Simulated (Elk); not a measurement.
**How the functional moves the magnetism of MnRh**

Aim: see how far moments and order energies of MnRh move with the functional, and what each set costs.

Method: several functionals; all-electron APW+lo, Dirac cores, scalar-relativistic bands, in Elk 11.2.3 (patched build).

**1. Set-up**

The structure is cubic, space group Pm-3m (No. 221). Conventional cell: a = 3.044 Å, b = 3.044 Å, c = 3.044 Å, α = 90.00°, β = 90.00°, γ = 90.00°. Nearest to Mn lie 8 Rh at 2.64 Å. Rh has 8 Mn at 2.64 Å nearest. Farther neighbours are not listed.

**2. Set 1 (LDA (Perdew-Wang)), start ferro +**

Each set takes another functional on the same cell and mesh.

The last three numbers of an atom's line are a seed field in its sphere. It points against the wanted moment and shrinks by the factor reducebf each loop.

elk.in

```
tasks
  0

xctype
  3

rgkmax
  7.0

nempty
  12

swidth
  0.002

reducebf
  0.5

epsengy
  1e-05

maxscl
  100

lmaxi
  3

spinpol
  .true.

sppath
  './'

avec
  5.75232632336 0.00000000000 0.00000000000
  0.00000000000 5.75232632336 0.00000000000
  0.00000000000 0.00000000000 5.75232632336

atoms
  2
  'Mn.in'
  1
  0.0000000000 0.0000000000 0.0000000000   0.000000 0.000000 -0.175000
  'Rh.in'
  1
  0.5000000000 0.5000000000 0.5000000000   0.000000 0.000000 0.000000

ngridk
  8 8 8
```

Run with:

```sh
$ OMP_NUM_THREADS=2 elk
```

Numbers of over 12 decimals in the logs are rounded to 6 here.

Log:

```text
┌─────────────────────────┐
│ Elk code version 11.2.3 │
└─────────────────────────┘

All units are atomic (Hartree, Bohr, etc.)

┌─────────────────────────────────────────────────┐
│ Ground-state run starting from atomic densities │
└─────────────────────────────────────────────────┘

Lattice vectors :
   5.752326323       0.000000000       0.000000000
   0.000000000       5.752326323       0.000000000
   0.000000000       0.000000000       5.752326323

Species : 1 (Mn)
 parameters loaded from : Mn.in
 name : manganese
 nuclear charge    :   -25.00000000
 electronic charge :    25.00000000
 atomic mass :    100145.9370
 muffin-tin radius :    2.367197149
 number of radial points in muffin-tin :    497
 inner part over the whole radius :   0.9838391674E-02
 number on inner part of muffin-tin    :    350
 approximate nuclear radius :   0.7074591925E-04
 number of mesh points to nuclear radius :    166
 atomic positions (lattice), magnetic fields (Cartesian) :
  1 :   0.00000000  0.00000000  0.00000000    0.00000000  0.00000000 -0.17500000

Species : 2 (Rh)
 parameters loaded from : Rh.in
 name : rhodium
 nuclear charge    :   -45.00000000
 electronic charge :    45.00000000
 atomic mass :    187585.2511
 muffin-tin radius :    2.564463578
 number of radial points in muffin-tin :    597
 inner part over the whole radius :   0.9971196642E-02
 number on inner part of muffin-tin    :    425
 approximate nuclear radius :   0.8524867730E-04
 number of mesh points to nuclear radius :    212
 atomic positions (lattice), magnetic fields (Cartesian) :
  1 :   0.50000000  0.50000000  0.50000000    0.00000000  0.00000000  0.00000000

Total number of atoms per unit cell :    2
Total muffin-tin volume :    126.2082717
 ratio of muffin-tin to unit cell volume :   0.6630667861

Spin treatment :
 spin-polarised
 global magnetic field (Cartesian) :    0.000000000       0.000000000       0.000000000
 collinear magnetisation in z-direction

Number of Bravais lattice symmetries :   48
Number of crystal symmetries         :   48
Crystal has inversion symmetry
Real symmetric eigensolver will be used

k-point grid :      8     8     8
k-point offset :    0.000000000       0.000000000       0.000000000
k-point set is reduced with full crystal symmetry group
Total number of k-points :       35

Muffin-tin radius times maximum |G+k| :    7.000000000
 using average radius
Maximum |G+k| for APW functions       :    2.838800310
Maximum (1/2)|G+k|²                   :    4.029393600
Maximum |G| for potential and density :    12.00000000
Constant for pseudocharge density :    8
 order of it for each species :   15  15
 order of it for pair densities of each species (exact exchange by exxq0 0: 15) :    9  11
Radial integration step length :    1

G-vector grid sizes :     24    24    24
Number of G-vectors :     5497

Maximum angular momentum used for
 APW functions            :    8
 outer part of muffin-tin :    6
 inner part of muffin-tin :    3

Number of empty states         :     24
Total number of valence states :     82
Total number of core states    :     38

Third-order local-orbitals added for an l without core states : T
Total number of local-orbitals :     41

Exchange-correlation functional :      3     0     0
 Perdew-Wang/Ceperley-Alder, Phys. Rev. B 45, 13244 (1992)
 gradient requirement :    0
 local density approximation (LDA)

Smearing type :    3
 Fermi-Dirac
Smearing width :   0.2000000000E-02
Effective electronic temperature (K) :    631.5500496

Mixing type :    3
 Broyden mixing, J. Phys. A: Math. Gen. 17, L317 (1984)

Kohn-Sham potential initialised from atomic data

┌──────────────────────────────┐
│ Self-consistent loop started │
└──────────────────────────────┘

┌─────────────────┐
│ Loop number : 1 │
└─────────────────┘

Energies :
 Fermi                       :     0.200975
 sum of occupied eigenvalues :     -3531.1649104048
 electron kinetic            :      6143.1358112897
 core electron kinetic       :      5879.7589510755
 Coulomb                     :     -11895.893879045
 Coulomb potential           :     -9443.5719045551
 nuclear-nuclear             :     -810.38467976315
 electron-nuclear            :     -12754.903473194
 Hartree                     :      1669.3942739127
 Madelung                    :     -7174.1079267674
 xc potential                :     -230.61663816939
 xc effective B-field        :    -0.104357
 external B-field            :      0.000000
 exchange                    :     -177.65564524187
 correlation                 :     -6.346980
 electron entropic           :    -0.10922769720042E-02
 total energy                :     -5936.7617853171
 (external B-field energy excluded from total)

Density of states at Fermi energy :    85.71328685
 (states/Hartree/unit cell)

Estimated indirect band gap :   0.1078848909E-02
 from k-point 13 to k-point 9
Estimated direct band gap   :   0.4711228535E-02
 at k-point 17

Charges :
 core                        :    38.00000000
 valence                     :    32.00000000
 interstitial                :    2.481511436
 muffin-tins (core leakage)
  species : 1 (Mn)
   atom 1                    :    24.95430054     ( -0.3583061506E-05)
  species : 2 (Rh)
   atom 1                    :    42.56418802     ( -0.5273441811E-05)
 total in muffin-tins        :    67.51848856
 total calculated charge     :    69.99976155
 total charge                :    70.00000000
 error                       :   0.2384453706E-03

Moments :
 interstitial                :   0.1974445430E-01
 muffin-tins
  species : 1 (Mn)
   atom 1                    :    2.399124747
  species : 2 (Rh)
   atom 1                    :   0.2721013942
 total in muffin-tins        :    2.671226141
 total moment                :    2.690970595

[... earlier loops left out ...]

┌──────────────────┐
│ Loop number : 21 │
└──────────────────┘

Energies :
 Fermi                       :     0.305209
 sum of occupied eigenvalues :     -3526.2217608579
 electron kinetic            :      6151.7321387487
 core electron kinetic       :      5880.3257497799
 Coulomb                     :     -11904.466979023
 Coulomb potential           :     -9433.4660886771
 nuclear-nuclear             :     -810.38467976315
 electron-nuclear            :     -12782.848021080
 Hartree                     :      1688.7657218203
 Madelung                    :     -7187.7339346843
 xc potential                :     -244.27413477638
 xc effective B-field        :    -0.213676
 external B-field            :      0.000000
 exchange                    :     -178.14484805428
 correlation                 :     -6.349111
 electron entropic           :    -0.75392359493130E-03
 total energy                :     -5937.2295536099
 (external B-field energy excluded from total)

Density of states at Fermi energy :    60.53931845
 (states/Hartree/unit cell)

Estimated indirect band gap :   0.5384725130E-04
 from k-point 9 to k-point 12
Estimated direct band gap   :   0.3872240466E-02
 at k-point 21

Charges :
 core                        :    38.00000000
 valence                     :    32.00000000
 interstitial                :    2.191667702
 muffin-tins (core leakage)
  species : 1 (Mn)
   atom 1                    :    23.75489272     ( -0.3583061140E-05)
  species : 2 (Rh)
   atom 1                    :    44.05343957     ( -0.5274595129E-05)
 total in muffin-tins        :    67.80833230
 total calculated charge     :    69.99974403
 total charge                :    70.00000000
 error                       :   0.2559749233E-03

Moments :
 interstitial                :   0.8152413035E-01
 muffin-tins
  species : 1 (Mn)
   atom 1                    :    3.422425652
  species : 2 (Rh)
   atom 1                    :   0.6076752619
 total in muffin-tins        :    4.030100914
 total moment                :    4.111625045

┌──────────────────────────────┐
│ Self-consistent loop stopped │
└──────────────────────────────┘

Wrote STATE.OUT
```

Wall time 43 s (2 threads of Arm Neoverse V1, shared host); peak memory 0.11 GiB; 82 s of CPU time.

This step gave:

```yaml
magnetization: 4.112 μB
final_state: ferromagnetic
largest_moment: 3.422 μB
```

After 21 cycles the largest moment stands at 3.42 μB.

**3. Set 1 (LDA (Perdew-Wang)), start antiferro q=(1/2,1/2,1/2) +-**

The second start gives the energy difference between the two end states, the quantity that is followed from set to set. Its q is in fractions of the reciprocal vectors of the first run's cell.

elk.in

```
tasks
  0

xctype
  3

rgkmax
  7.0

nempty
  12

swidth
  0.002

reducebf
  0.5

epsengy
  1e-05

maxscl
  100

lmaxi
  3

spinpol
  .true.

sppath
  './'

avec
  11.50465264672 0.00000000000 0.00000000000
  5.75232632336 5.75232632336 0.00000000000
  5.75232632336 0.00000000000 5.75232632336

atoms
  2
  'Mn.in'
  2
  0.0000000000 0.0000000000 0.0000000000   0.000000 0.000000 -0.175000
  0.5000000000 0.0000000000 0.0000000000   0.000000 0.000000 0.175000
  'Rh.in'
  2
  0.7500000000 0.5000000000 0.5000000000   0.000000 0.000000 0.000000
  0.2500000000 0.5000000000 0.5000000000   0.000000 0.000000 0.000000

ngridk
  4 8 8
```

Run with:

```sh
$ OMP_NUM_THREADS=2 elk
```

Log:

```text
┌─────────────────────────┐
│ Elk code version 11.2.3 │
└─────────────────────────┘

All units are atomic (Hartree, Bohr, etc.)

┌─────────────────────────────────────────────────┐
│ Ground-state run starting from atomic densities │
└─────────────────────────────────────────────────┘

Lattice vectors :
   11.50465265       0.000000000       0.000000000
   5.752326323       5.752326323       0.000000000
   5.752326323       0.000000000       5.752326323

Species : 1 (Mn)
 muffin-tin radius :    2.367197149
 atomic positions (lattice), magnetic fields (Cartesian) :
  1 :   0.00000000  0.00000000  0.00000000    0.00000000  0.00000000 -0.17500000
  2 :   0.50000000  0.00000000  0.00000000    0.00000000  0.00000000  0.17500000

Species : 2 (Rh)
 muffin-tin radius :    2.564463578
 atomic positions (lattice), magnetic fields (Cartesian) :
  1 :  -0.25000000  0.50000000  0.50000000    0.00000000  0.00000000  0.00000000
  2 :   0.25000000  0.50000000  0.50000000    0.00000000  0.00000000  0.00000000

Total number of atoms per unit cell :    4
Total muffin-tin volume :    252.4165434
 ratio of muffin-tin to unit cell volume :   0.6630667861

Spin treatment :
 spin-polarised
 global magnetic field (Cartesian) :    0.000000000       0.000000000       0.000000000
 collinear magnetisation in z-direction

Number of Bravais lattice symmetries :   48
Number of crystal symmetries         :   96
Crystal has inversion symmetry
Real symmetric eigensolver will be used

k-point grid :      4     8     8
k-point offset :    0.000000000       0.000000000       0.000000000
k-point set is reduced with full crystal symmetry group
Total number of k-points :       19

Muffin-tin radius times maximum |G+k| :    7.000000000
 using average radius
[...]
Coulomb                     :     -23808.907671897
 Coulomb potential           :     -18866.668760909
 nuclear-nuclear             :     -1620.7693595263
 electron-nuclear            :     -25565.962471105
 Hartree                     :      3377.8241587340
 Madelung                    :     -14375.573291443
 xc potential                :     -488.56820029715
 xc effective B-field        :    -0.418338
 external B-field            :      0.000000
 exchange                    :     -356.29681028890
 correlation                 :     -12.699536651314
 electron entropic           :    -0.22595478590664E-02
 total energy                :     -11874.455078954
 (external B-field energy excluded from total)

Density of states at Fermi energy :    176.5814186
 (states/Hartree/unit cell)

Estimated indirect band gap :   0.6762048266E-03
 from k-point 17 to k-point 7
Estimated direct band gap   :   0.8075972947E-02
 at k-point 18

Charges :
 core                        :    76.00000000
 valence                     :    64.00000000
 interstitial                :    4.361110654
 muffin-tins (core leakage)
  species : 1 (Mn)
   atom 1                    :    23.75796895     ( -0.3583061076E-05)
   atom 2                    :    23.75796895     ( -0.3583061076E-05)
  species : 2 (Rh)
   atom 1                    :    44.06147572     ( -0.5274571087E-05)
   atom 2                    :    44.06147572     ( -0.5274571087E-05)
 total in muffin-tins        :    135.6388893
 total calculated charge     :    139.9987304
 total charge                :    140.0000000
 error                       :   0.1269644458E-02

Moments :
 interstitial                :   0.5427377547E-16
 muffin-tins
  species : 1 (Mn)
   atom 1                    :    3.450987579
   atom 2                    :   -3.450987579
  species : 2 (Rh)
   atom 1                    :  -0.3549685094E-21
   atom 2                    :  -0.3549685094E-21
 total in muffin-tins        :  -0.7099370187E-21
 total moment                :   0.5427306553E-16

┌──────────────────────────────┐
│ Self-consistent loop stopped │
└──────────────────────────────┘

Wrote STATE.OUT
```

Elapsed: 1.8 min, on 2 threads; peak memory 0.21 GiB; 3.5 min of CPU time.

Spin moment in the muffin-tin sphere by atom:

| atom | spin moment in the muffin-tin sphere (μB) |
| --- | --- |
| Mn1 | 3.45 |
| Mn2 | -3.45 |
| Rh3 | 0.00 |
| Rh4 | 0.00 |

This step gave:

```yaml
magnetization: 0 μB
final_state: antiferromagnetic
```

This start lies +54.8 meV a seeded atom from the first; its largest moment is 3.45 μB.

**4. Set 2 (PBE), start ferro +**

elk.in

```
tasks
  0

xctype
  20

rgkmax
  7.0

nempty
  12

swidth
  0.002

reducebf
  0.5

epsengy
  1e-05

maxscl
  100

lmaxi
  3

spinpol
  .true.

sppath
  './'

avec
  5.75232632336 0.00000000000 0.00000000000
  0.00000000000 5.75232632336 0.00000000000
  0.00000000000 0.00000000000 5.75232632336

atoms
  2
  'Mn.in'
  1
  0.0000000000 0.0000000000 0.0000000000   0.000000 0.000000 -0.175000
  'Rh.in'
  1
  0.5000000000 0.5000000000 0.5000000000   0.000000 0.000000 0.000000

ngridk
  8 8 8
```

Run with:

```sh
$ OMP_NUM_THREADS=2 elk
```

Log:

```text
┌─────────────────────────┐
│ Elk code version 11.2.3 │
└─────────────────────────┘

All units are atomic (Hartree, Bohr, etc.)

┌─────────────────────────────────────────────────┐
│ Ground-state run starting from atomic densities │
└─────────────────────────────────────────────────┘

Lattice vectors :
   5.752326323       0.000000000       0.000000000
   0.000000000       5.752326323       0.000000000
   0.000000000       0.000000000       5.752326323

Species : 1 (Mn)
 muffin-tin radius :    2.367197149
[...]
total in muffin-tins        :    67.79739819
 total calculated charge     :    69.99975246
 total charge                :    70.00000000
 error                       :   0.2475350859E-03

Moments :
 interstitial                :   0.6854888850E-01
 muffin-tins
  species : 1 (Mn)
   atom 1                    :    3.513636930
  species : 2 (Rh)
   atom 1                    :   0.5611042847
 total in muffin-tins        :    4.074741215
 total moment                :    4.143290103

┌──────────────────────────────┐
│ Self-consistent loop stopped │
└──────────────────────────────┘

Wrote STATE.OUT

[key lines of the parts left out:]
total energy                :     -5943.9258046723
```

It took 84 s on 2 threads; peak memory 0.19 GiB.

Read from the output:

* magnetization: 4.143 μB
* final state: ferromagnetic
* largest moment: 3.514 μB

The largest moment moves by +0.09 μB from set 1, at 2.0 times its CPU time.

**5. Set 2 (PBE), start antiferro q=(1/2,1/2,1/2) +-**

elk.in

```
tasks
  0

xctype
  20

rgkmax
  7.0

nempty
  12

swidth
  0.002

reducebf
  0.5

epsengy
  1e-05

maxscl
  100

lmaxi
  3

spinpol
  .true.

sppath
  './'

avec
  11.50465264672 0.00000000000 0.00000000000
  5.75232632336 5.75232632336 0.00000000000
  5.75232632336 0.00000000000 5.75232632336

atoms
  2
  'Mn.in'
  2
  0.0000000000 0.0000000000 0.0000000000   0.000000 0.000000 -0.175000
  0.5000000000 0.0000000000 0.0000000000   0.000000 0.000000 0.175000
  'Rh.in'
  2
  0.7500000000 0.5000000000 0.5000000000   0.000000 0.000000 0.000000
  0.2500000000 0.5000000000 0.5000000000   0.000000 0.000000 0.000000

ngridk
  4 8 8
```

Run with:

```sh
$ OMP_NUM_THREADS=2 elk
```

Log:

```text
┌─────────────────────────┐
│ Elk code version 11.2.3 │
└─────────────────────────┘

All units are atomic (Hartree, Bohr, etc.)

┌─────────────────────────────────────────────────┐
│ Ground-state run starting from atomic densities │
└─────────────────────────────────────────────────┘

Lattice vectors :
   11.50465265       0.000000000       0.000000000
   5.752326323       5.752326323       0.000000000
   5.752326323       0.000000000       5.752326323

Species : 1 (Mn)
 muffin-tin radius :    2.367197149
[...]
total calculated charge     :    139.9987515
 total charge                :    140.0000000
 error                       :   0.1248467921E-02

Moments :
 interstitial                :   0.5639055757E-16
 muffin-tins
  species : 1 (Mn)
   atom 1                    :    3.599269200
   atom 2                    :   -3.599269200
  species : 2 (Rh)
   atom 1                    :   0.7794870917E-21
   atom 2                    :   0.7794870917E-21
 total in muffin-tins        :   0.1558974183E-20
 total moment                :   0.5639211655E-16

┌──────────────────────────────┐
│ Self-consistent loop stopped │
└──────────────────────────────┘

Wrote STATE.OUT

[key lines of the parts left out:]
total energy                :     -11887.846893870
```

The job ended after 3.8 min (2 threads; peak memory 0.28 GiB).

Numbers from this step:

```
magnetization  : 0 μB
final state    : antiferromagnetic
largest moment : 3.599 μB
```

This start lies +64.2 meV a seeded atom from the first, a change of +9.3 meV since set 1; its largest moment is 3.60 μB.

**6. Set 3 (PBEsol), start ferro +**

elk.in

```
tasks
  0

xctype
  22

rgkmax
  7.0

nempty
  12

swidth
  0.002

reducebf
  0.5

epsengy
  1e-05

maxscl
  100

lmaxi
  3

spinpol
  .true.

sppath
  './'

avec
  5.75232632336 0.00000000000 0.00000000000
  0.00000000000 5.75232632336 0.00000000000
  0.00000000000 0.00000000000 5.75232632336

atoms
  2
  'Mn.in'
  1
  0.0000000000 0.0000000000 0.0000000000   0.000000 0.000000 -0.175000
  'Rh.in'
  1
  0.5000000000 0.5000000000 0.5000000000   0.000000 0.000000 0.000000

ngridk
  8 8 8
```

Run with:

```sh
$ OMP_NUM_THREADS=2 elk
```

Log:

```text
┌─────────────────────────┐
│ Elk code version 11.2.3 │
└─────────────────────────┘

All units are atomic (Hartree, Bohr, etc.)

┌─────────────────────────────────────────────────┐
│ Ground-state run starting from atomic densities │
└─────────────────────────────────────────────────┘

Lattice vectors :
   5.752326323       0.000000000       0.000000000
   0.000000000       5.752326323       0.000000000
   0.000000000       0.000000000       5.752326323

Species : 1 (Mn)
 muffin-tin radius :    2.367197149
[...]
total in muffin-tins        :    67.79054240
 total calculated charge     :    69.99974705
 total charge                :    70.00000000
 error                       :   0.2529507447E-03

Moments :
 interstitial                :   0.7460516531E-01
 muffin-tins
  species : 1 (Mn)
   atom 1                    :    3.492674653
  species : 2 (Rh)
   atom 1                    :   0.5643788573
 total in muffin-tins        :    4.057053510
 total moment                :    4.131658676

┌──────────────────────────────┐
│ Self-consistent loop stopped │
└──────────────────────────────┘

Wrote STATE.OUT

[key lines of the parts left out:]
total energy                :     -5940.4544866732
```

Run time: 87 s. Hardware: 2 threads; peak memory 0.19 GiB; 2.8 min of CPU time.

This step gave:

```yaml
magnetization: 4.132 μB
final_state: ferromagnetic
largest_moment: 3.493 μB
```

The largest moment moves by -0.02 μB from set 2, at 1.0 times its CPU time.

(Continued in part 2 of 2.)

[Logs and program files are shortened in this print: banners, set-up blocks, solver, clock and traceback lines can be left out without a mark of their own.]

[Logs are printed without paths, hosts, clocks, repeated set-up lines and the standing remarks that a program may print on its own settings, such as how far it seeks lower states.]

[Hosts, paths, dates, database ids (printed as entryN), source tags and the programs' standing remarks are cut or masked in the printed files.]

[Where a cell is said to come from a database of computed structures, the database is the Materials Project.]
